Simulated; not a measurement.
# The complex S_P-In_B in BP (F-43m) at charge +1, part 2 of 2

Aim: the structure, spin and electronic states of S_P-In_B in BP (F-43m) with charge +1. The model is a cell of 54 host atoms with 1 P and 1 B taken out and 1 S and 1 In put in.

Plane-wave PAW DFT, r2SCAN; relaxation and single points of a defect supercell at fixed charge in a uniform background.

So far: The starting structure; Geometry, r2SCAN.

### Step 3. Single point

Level of this step: plane-wave PAW DFT, r2SCAN; single point of a charged defect supercell on the structure relaxed with r2SCAN; PAW set soft_1.

This run also reports how far each state near the gap is spread.

Contents of qp1.point/input.yaml:

```yaml
crystal:
  checkpoint: "../qp1.relax.run"
  host: checkpoint
total_charge: 1
basis:
  ecutwfc: 500
  xc_grid: 2
hamiltonian:
  xc: r2scan
  pseudopotentials: { kind: paw, paw: { folder: soft_1 } }
kpoints:
  mp_grid: { grid: [2, 2, 2], shift: [0.5, 0.5, 0.5] }
scf:
  occupations: { method: fixed }
  max_iter: 60
output:
  forces: true
  eigenvalues: true
  charged_corrections:
    epsilon: 9.31
    static_epsilon: 9.42
    defect_position: [0.291667, 0.625, 0.625]
  eigenstates: { localisation: true }
  populations: true
  band_densities: [{ bands: [v1, v1] }, { bands: [c1, c1] }]
  write_density: true
  write_potential: true
  volumetric_format: npy
  elf: true
checkpoint:
  read: "../qp1.relax.run"
  write: "../qp1.point.run"
  compress: false
  write_wavefunctions: false
  write_every: 100000
```

The run is started by

```console
$ dft run input.yaml --threads 4 --pin off --max-ram 7536MiB --backend cpu --events-out ev --progress --plain --runs-dir out
```

Numbers of over 12 decimals in the logs are rounded to 6 here.

What it wrote:

```text
[...]
Warning: the atoms were moved onto the symmetric positions of the space group found under crystal.symmetry.tolerance 1.0e-5 (fractional; [...]
Warning: checkpoint.read: the run can stay near the saved state's solution: 38 site(s) moved relative to the saved geometry (max |Δs| = 5.636e-6 fractional); [...]
crystal.checkpoint: the structure is that of <dir>, a `relax` run, at its step 6: its result, under r2scan at a charge of 1 e; 54 atoms read, 0 with a starting moment; crystal.structure_sha256 for this input is
[...]
Crystal: 54 atoms, lattice volume = 630.129 Å³
Basis set: ecut = 500 eV, 16049 PW (Γ), exchange–correlation on 144×144×144 points (8 copies of the dense FFT grid, shifted against one another)
Bands: 167, of which v1, the nominal top of the filled ones, is band 113 counted from 1 (112 counted from 0)
Symmetry: 6 space group operations
[...]
k-points: 2 of 8 (time reversal used)
[...]
SCF iter   1: F=—  HF=-30357.436622 eV  |F-HF|=—  |Δ(HF+E_count)|=         —  Δρ=1.30e-6  dr2=1.42e-8  dr2_τ=4.97e-8  ethr=1.80e-7  ⟨swp⟩=5.0  Hψ=2299  notcnv=0  defer=103
eigensolver tolerance schedule: the retry pair's looser diagonalisation over-reported the residual by 28547.30 of it (diagonalisation noise at an unbounded share of the residual, at the tolerance the schedule requests for it); [...]
[...]
SCF iter   2: F=—  HF=-30357.436392 eV  |F-HF|=—  |Δ(HF+E_count)|=   2.30e-4  Δρ=7.35e-7  dr2=5.99e-9  dr2_τ=3.33e-10  ethr=6.29e-12  ⟨swp⟩=26.5  Hψ=4020  notcnv=0
SCF iter   3: F=-30357.436392 eV  HF=-30357.436392 eV  |F-HF|=7.64e-10  |Δ(HF+E_count)|=  2.76e-10  Δρ=5.05e-7  dr2=2.33e-9  dr2_τ=3.82e-11  ethr=2.65e-12  ⟨swp⟩=7.0  Hψ=1704  notcnv=0
SCF 1 converged in 3 iterations: F = -30357.436392 eV  dr2 = 2.33e-9
[...]
SCF converged after 3 iterations
Free energy (F): -30357.436392 eV
[...]
Internal energy: -30357.436392 eV  (E = F + TS)
E sigma→0 (E₀):  -30357.436392 eV
Fermi energy:    9.752281 eV
[...]
--- Forces (eV/Å), atoms counted from 1 ---
  atom   1  B     -0.00039481    -0.00010201    -0.00010201
  atom   2  P      0.00031380     0.00009388     0.00009388
  [... 7 atoms left out ...]
  atom  10  S      0.00021107     0.00021107     0.00021107
  [... 1 atom left out ...]
  atom  12  P      0.00077361     0.00077361     0.00074273
  [... 3 atoms left out ...]
  atom  16  P      0.00077361     0.00074273     0.00077361
  atom  17  B     -0.00015557    -0.00090548    -0.00090548
  [... 4 atoms left out ...]
  atom  22  P     -0.00015021    -0.00063805    -0.00019088
  [... 3 atoms left out ...]
  atom  26  P     -0.00015021    -0.00019088    -0.00063805
  [... 1 atom left out ...]
  atom  28  P      0.00074273     0.00077361     0.00077361
  atom  29  B     -0.00090548    -0.00015557    -0.00090548
  [... 3 atoms left out ...]
  atom  33  B     -0.00090548    -0.00090548    -0.00015557
  [... 1 atom left out ...]
  atom  35  In     0.00074657     0.00074657     0.00074657
  [... 19 atoms left out ...]
  max |Σ_I F_I| component: 9.68e-4 eV/Å
--- Charged-cell corrections in eV (Makov–Payne, q = +1.000 e, ε = 9.310 of the electrons, 9.420 with the ions) ---
[...]
E_corr1          = +0.260537  (monopole, q²α_M/2εL)
  F Makov-Payne    = n/a  (the rows are of the electrons' constant alone; dft place-levels tells what screens the charge)
[...]
--- Band table (eV) ---
[...]
--- Löwdin populations: 54 sites ---
  site symbol       q [e]
     0      B      3.6262
     1      P      4.2492
  [... 7 atoms left out ...]
     9      S      5.4182
  [... 1 atom left out ...]
    11      P      4.5147
  [... 3 atoms left out ...]
    15      P      4.5147
    16      B      3.5581
  [... 4 atoms left out ...]
    21      P      4.2948
  [... 3 atoms left out ...]
    25      P      4.2948
  [... 1 atom left out ...]
    27      P      4.5147
    28      B      3.5581
  [... 3 atoms left out ...]
    32      B      3.5581
  [... 1 atom left out ...]
    34     In     12.6268
  [... 19 atoms left out ...]
  spilling = 0.008027 (of n_electrons = 226.000000)
--- Band densities, each state counted as filled ---
  window                                       electrons  max residual (eV)  cut levels
  bands: [v1, v1]                               2.000000             2.4e-9           1
  bands: [c1, c1]                               2.000000             1.7e-4           0
```

It took 27 s on 4 threads of Arm Neoverse V1, shared host; peak memory 1.8 GiB.

States next to the filling edge at the first k-point, on the run's own zero (eigenstates.tsv). The participation number counts the atoms that a state is spread over, of 54; bands count from 0.

```
spin  band  energy (eV)  occupation  participation  largest share on  share
both   107        8.195        2.00           44.2               P34   0.04
both   108        8.679        2.00           51.4               S10   0.04
both   109        8.817        2.00           39.8               P12   0.05
both   110        8.817        2.00           39.8               P16   0.06
both   111        9.752        2.00           22.6               P12   0.11
both   112        9.752        2.00           22.6               P16   0.12
both   113       11.236        0.00           38.5               S10   0.06
both   114       11.455        0.00           51.8               S10   0.03
both   115       11.455        0.00           51.8               S10   0.03
both   116       11.612        0.00           41.0               S10   0.06
both   117       11.742        0.00           47.0               P48   0.04
```

Under r2SCAN at the first k-point of a 2×2×2 shifted mesh, the highest filled state is spread over 23 of 54 atoms, and the lowest empty one, 1.48 eV above it, is spread over 39 of 54 atoms.

Löwdin populations of the atoms near the centre, and their excess over far atoms of the same element, which can also hold differences between inequivalent host sites (the log counts sites from 0):

| atom | distance from the centre (Å) | electrons | excess |
| --- | --- | --- | --- |
| In35 | 1.06 | 12.627 | - |
| S10 | 1.27 | 5.418 | - |
| B29 | 2.52 | 3.558 | -0.065 |
| B33 | 2.53 | 3.558 | -0.065 |
| B17 | 2.54 | 3.558 | -0.065 |
| P28 | 2.78 | 4.515 | 0.239 |
| P12 | 2.79 | 4.515 | 0.239 |
| P16 | 2.79 | 4.515 | 0.239 |

Smooth density of the highest filled band in the ac plane at fractional y = 0.625, through the centre, with atoms of P and S and B and In within 0.45 Å of it.

Ten steps, logarithmic in the rise over the least value, from '0' (-0.001 Å⁻³) to '9' (0.075 Å⁻³), each cell a mean:
```
577775322345554222234443222
455556765334554322223444333
333458998632344333222233333
222357999753223455322223343
322346888764322455432222344
432245666654432355433222344
432234546765554235445442345
444333334785777523456664234
444543220366799742246776324
444554322346799953334676434
433444333346789864553355444
432234554334567666764234455
432223454323344467765323455
532223444422222467764322345
543333344433222357654432235
455444444444332345567765323
345555443444443332478887422
234555322334443332368887532
322344554323333332245676565
532234677532223343223445788
742222577643222344322235798
743443357653222244322224688
645665435653222234432223578
567776532344443222343332234
```
Columns run along a (9.6 Å), rows up along c (9.6 Å). Atoms in or near the plane, at fractional coordinates: P at (0.25, 0.25), S at (0.24, 0.57), P at (0.23, 0.96), B at (0.99, 0.01), B at (0.00, 0.33), B at (0.99, 0.67), P at (0.58, 0.25), P at (0.63, 0.57), P at (0.58, 0.92), B at (0.33, 0.01), B at (0.33, 0.33), In at (0.34, 0.67), P at (0.91, 0.25), P at (0.92, 0.58) and more.

Smooth density of the lowest empty band in the ac plane at fractional y = 0.625, through the centre, with atoms of P and S and B and In within 0.45 Å of it.

Values in units of 1e-2 Å⁻³, 13 rows by 16 columns, each cell a mean:
```
0.2 0.2 0.2 0.2 0.3 0.2 0.1 0.2 0.1 0.1 0.2 0.4 0.4 0.2 0.2 0.1
0.2 0.2 0.2 0.1 0.1 0.1 0.1 0.3 0.6 0.3 0.1 0.1 0.2 0.6 0.6 0.1
0.6 0.4 0.1 0.1 0.3 0.3 0.2 0.2 0.3 0.2 0.2 0.3 0.3 0.4 0.5 0.2
1.6 1.3 0.2 0.2 0.4 0.3 0.4 0.3 0.1 0.1 0.2 0.5 0.3 0.2 0.3 0.3
1.2 1.5 0.3 0.6 0.9 0.3 0.4 0.4 0.1 0.1 0.3 0.2 0.2 0.2 0.1 0.2
0.2 0.3 0.6 1.1 1.3 0.5 0.3 0.2 0.1 0.2 0.3 0.2 0.2 0.5 0.3 0.2
0.2 0.3 0.7 1.0 0.3 0.3 0.2 0.1 0.1 0.2 0.2 0.2 0.2 0.4 0.5 0.2
0.4 0.4 0.3 0.2 0.7 1.9 1.2 0.5 0.2 0.2 0.2 0.2 0.1 0.1 0.1 0.2
0.3 0.3 0.2 0.1 0.4 1.0 1.0 0.5 0.3 0.2 0.2 0.2 0.2 0.1 0.1 0.2
0.1 0.1 0.3 0.3 0.2 0.2 0.3 0.4 0.4 0.2 0.1 0.1 0.1 0.1 0.2 0.2
0.1 0.1 0.4 0.6 0.2 0.2 0.3 0.5 0.8 0.4 0.2 0.1 0.1 0.1 0.2 0.1
0.2 0.1 0.2 0.2 0.1 0.3 0.3 0.3 0.2 0.2 0.7 0.7 0.3 0.1 0.1 0.2
0.2 0.2 0.2 0.2 0.2 0.3 0.4 0.3 0.1 0.1 0.7 1.5 0.8 0.2 0.1 0.2
```
Columns run along a (9.6 Å), rows up along c (9.6 Å). Atoms in or near the plane, at fractional coordinates: P at (0.25, 0.25), S at (0.24, 0.57), P at (0.23, 0.96), B at (0.99, 0.01), B at (0.00, 0.33), B at (0.99, 0.67), P at (0.58, 0.25), P at (0.63, 0.57), P at (0.58, 0.92), B at (0.33, 0.01), B at (0.33, 0.33), In at (0.34, 0.67), P at (0.91, 0.25), P at (0.92, 0.58) and more.

ELF in the ac plane at fractional y = 0.625, through the centre, with atoms of P and S and B and In within 0.45 Å of it. It is the smooth field of the valence electrons, not physical close to the nuclei.

Values, 13 rows by 16 columns, each cell a mean:
```
0.65 0.76 0.82 0.34 0.76 0.74 0.65 0.92 0.62 0.67 0.87 0.59 0.88 0.80 0.51 0.89
0.68 0.35 0.54 0.72 0.78 0.68 0.36 0.54 0.59 0.37 0.70 0.55 0.45 0.67 0.37 0.60
0.73 0.18 0.13 0.41 0.43 0.38 0.22 0.10 0.40 0.85 0.89 0.54 0.11 0.23 0.74 0.92
0.51 0.40 0.26 0.25 0.19 0.09 0.18 0.25 0.34 0.60 0.55 0.51 0.54 0.39 0.61 0.62
0.41 0.72 0.81 0.74 0.41 0.13 0.12 0.35 0.75 0.78 0.76 0.47 0.87 0.79 0.70 0.87
0.69 0.54 0.81 0.49 0.76 0.47 0.21 0.39 0.81 0.43 0.65 0.74 0.61 0.72 0.20 0.64
0.64 0.17 0.41 0.72 0.83 0.68 0.19 0.16 0.48 0.72 0.74 0.68 0.24 0.34 0.75 0.85
0.67 0.38 0.19 0.41 0.69 0.60 0.38 0.24 0.29 0.62 0.78 0.70 0.32 0.20 0.57 0.75
0.30 0.77 0.78 0.68 0.79 0.37 0.63 0.84 0.69 0.82 0.55 0.36 0.79 0.68 0.77 0.72
0.74 0.70 0.88 0.35 0.62 0.84 0.65 0.87 0.57 0.42 0.85 0.65 0.82 0.78 0.28 0.80
0.60 0.23 0.41 0.58 0.65 0.71 0.36 0.32 0.59 0.62 0.73 0.50 0.28 0.53 0.58 0.69
0.67 0.30 0.24 0.48 0.81 0.83 0.45 0.12 0.31 0.77 0.87 0.58 0.15 0.20 0.68 0.87
0.31 0.78 0.74 0.73 0.75 0.33 0.57 0.67 0.58 0.73 0.44 0.43 0.69 0.57 0.71 0.57
```
Columns run along a (9.6 Å), rows up along c (9.6 Å). Atoms in or near the plane, at fractional coordinates: P at (0.25, 0.25), S at (0.24, 0.57), P at (0.23, 0.96), B at (0.99, 0.01), B at (0.00, 0.33), B at (0.99, 0.67), P at (0.58, 0.25), P at (0.63, 0.57), P at (0.58, 0.92), B at (0.33, 0.01), B at (0.33, 0.33), In at (0.34, 0.67), P at (0.91, 0.25), P at (0.92, 0.58) and more.

From the caveats of place-levels on the r2SCAN run of this state at a 2×2×2 shifted mesh, each cut to its opening words:

- charge +1: it parts from the run at its places by a charge that spreads by about 2.7 Å along one vector (1.4 Å or more is wide), by its potential at epsilon 9.31, taken [...]
- charge +1: the far atoms show a dipole or second moment of the defect's charge, for which the correction takes or leaves out 0.252 eV: further moments aren't read, and [...]

### Step 4. What came out

```yaml
charge: +1
total_moment: none, the run has no spin polarisation
energy_gained_in_the_first_finished_relaxation_of_this_state_as_set_up: 9.44 eV, from the randomly displaced start
largest_displacement_from_the_ideal_sites: 0.34 Å
atoms_nearest_to_the_centre: In 1.06, S 1.27, B 2.52, B 2.53, B 2.54, P 2.78, P 2.79, P 2.79 Å
highest_filled_state_at_the_first_k_point: spread over 23 of 54 atoms
lowest_empty_state_at_the_first_k_point: 1.48 eV above it, spread over 39 of 54 atoms
```

At charge +1 the cell relaxes by 9.44 eV from its start (a figure that depends in part on that start) in its first finished relaxation; after the last one (r2SCAN) atoms stand up to 0.34 Å from the ideal sites; at the first k-point the highest filled state is spread over 23 of 54 atoms and the lowest empty one lies 1.48 eV above it. place-levels (r2SCAN) holds charge +1 at 0 μB, and puts (+2/+1) at -0.05 eV (with band filling) and (+1/0) at 1.37 eV above the valence top, with a gap of 1.41 eV. The energy fell by 9.441 eV from the randomly displaced start; against the sites as typed, P12 ends farthest off, by 0.34 Å, once the mean shift is taken out. Against a neutral run at the same places, place-levels reads the difference in charge as wide (2.69 Å where it is widest against the cell, wide from 1.36 Å); the carrier so read can be that of either run. Keep in mind: r2SCAN makes the gap too small and tends to spread out bound carriers; spin–orbit coupling, which can matter with heavy atoms, is left out.

[Logs are printed without paths, hosts, clocks, repeated set-up lines and the standing remarks that a program may print on its own settings, such as how far it seeks lower states.]

[Hosts, paths, dates, database ids (printed as entryN), source tags and the programs' standing remarks are cut or masked in the printed files.]

[A defect's name tells the site on which it was built; relaxed atoms can leave that site.]

[For some hosts the program warned that the k-mesh of the response run may be too coarse for force constants and the static dielectric constant; such warnings are not shown here.]
